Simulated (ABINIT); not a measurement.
Two runs on SiC (Moissanite).

```
Si C
1.0
     3.08100    0.00000    0.00000
    -1.54050    2.66822    0.00000
     0.00000    0.00000   15.12480
Si C
6 6
Direct
  0.00000 0.00000 0.00000
  0.00000 0.00000 0.50000
  0.33333 0.66667 0.16640
  0.66667 0.33333 0.66640
  0.66667 0.33333 0.33290
  0.33333 0.66667 0.83290
  0.33333 0.66667 0.04120
  0.66667 0.33333 0.54120
  0.66667 0.33333 0.20800
  0.33333 0.66667 0.70800
  0.00000 0.00000 0.37460
  0.00000 0.00000 0.87460
```

The cell and positions come from the Crystallography Open Database and are kept as given unless a step says otherwise.

The first (ABINIT, G0W0 on LDA, norm-conserving files, 3×3×1 mesh, 289 bands, screening to 130.6 eV, Godby-Needs plasmon pole) moved the gap on the mesh from 2.75 eV to 3.55 eV.

Question: What gap does the second give (ABINIT, G0W0 on LDA, norm-conserving files, 3×3×1 mesh, 289 bands, screening to 130.6 eV, contour deformation)?

3.60 eV, that is +0.05 eV from the first. These two treatments agree here; that need not hold for other pole counts or grids.

A denser mesh or path gives a starting gap of 1.97 eV: the GW mesh misses a band edge, so its gaps are not the fundamental one.

The 3×3×1 mesh is coarse for this cell, which bears on the long-range parts of exchange and screening.

Measured cost of this study's runs, whether or not they are used above (ABINIT, LDA, SiC, 12 atoms, cutoff 37 Ha), on shared hosts:

| run | k-mesh | bands | screening cutoff | frequencies | hardware | wall time |
| --- | --- | --- | --- | --- | --- | --- |
| SCF | 6×6×2 | – | – | – | 4 MPI ranks of Arm Neoverse V2 | 42 s |
| states at fixed density | 3×3×1 | 317 | – | – | 3 MPI ranks of Arm Neoverse V2 | 2.2 min |
| screening | 3×3×1 | 289 | 4.8 Ha | plasmon pole | 4 MPI ranks of Arm Neoverse V2 | 66 s |
| G0W0 self-energy | 3×3×1 | 289 | 4.8 Ha | plasmon pole | 4 MPI ranks of Arm Neoverse V2 | 2.9 min |
| screening | 3×3×1 | 289 | 4.8 Ha | – | 4 MPI ranks of Arm Neoverse V2 | 81 s |
| G0W0 self-energy | 3×3×1 | 289 | 4.8 Ha | contour deformation | 4 MPI ranks of Arm Neoverse V2 | 1.7 min |

Each time is that of one step. Some steps read the files of earlier runs, which need not all be listed here.

[Paths, hosts, dates, memory and timing lines, banners, echoed tables and standing remarks are left out of the program output.]

[Logs are printed without paths, hosts, clocks, repeated set-up lines and the standing remarks that a program may print on its own settings, such as how far it seeks lower states.]

[Runs of the session that timed out or met a known fault of the program may be left out.]

[Hosts, paths, dates, database ids (printed as entryN), source tags and the programs' standing remarks are cut or masked in the printed files.]

[G0W0 gaps are taken among the corrected bands and points alone; a level outside them can change the order at an edge.]

[Where the unnamed code stands beside ABINIT at settings called matched, ABINIT's density can come from a denser mesh and the files from another edition; pairs whose starting gaps differed by over 0.03 eV were left out, so agreement reads better than it is.]
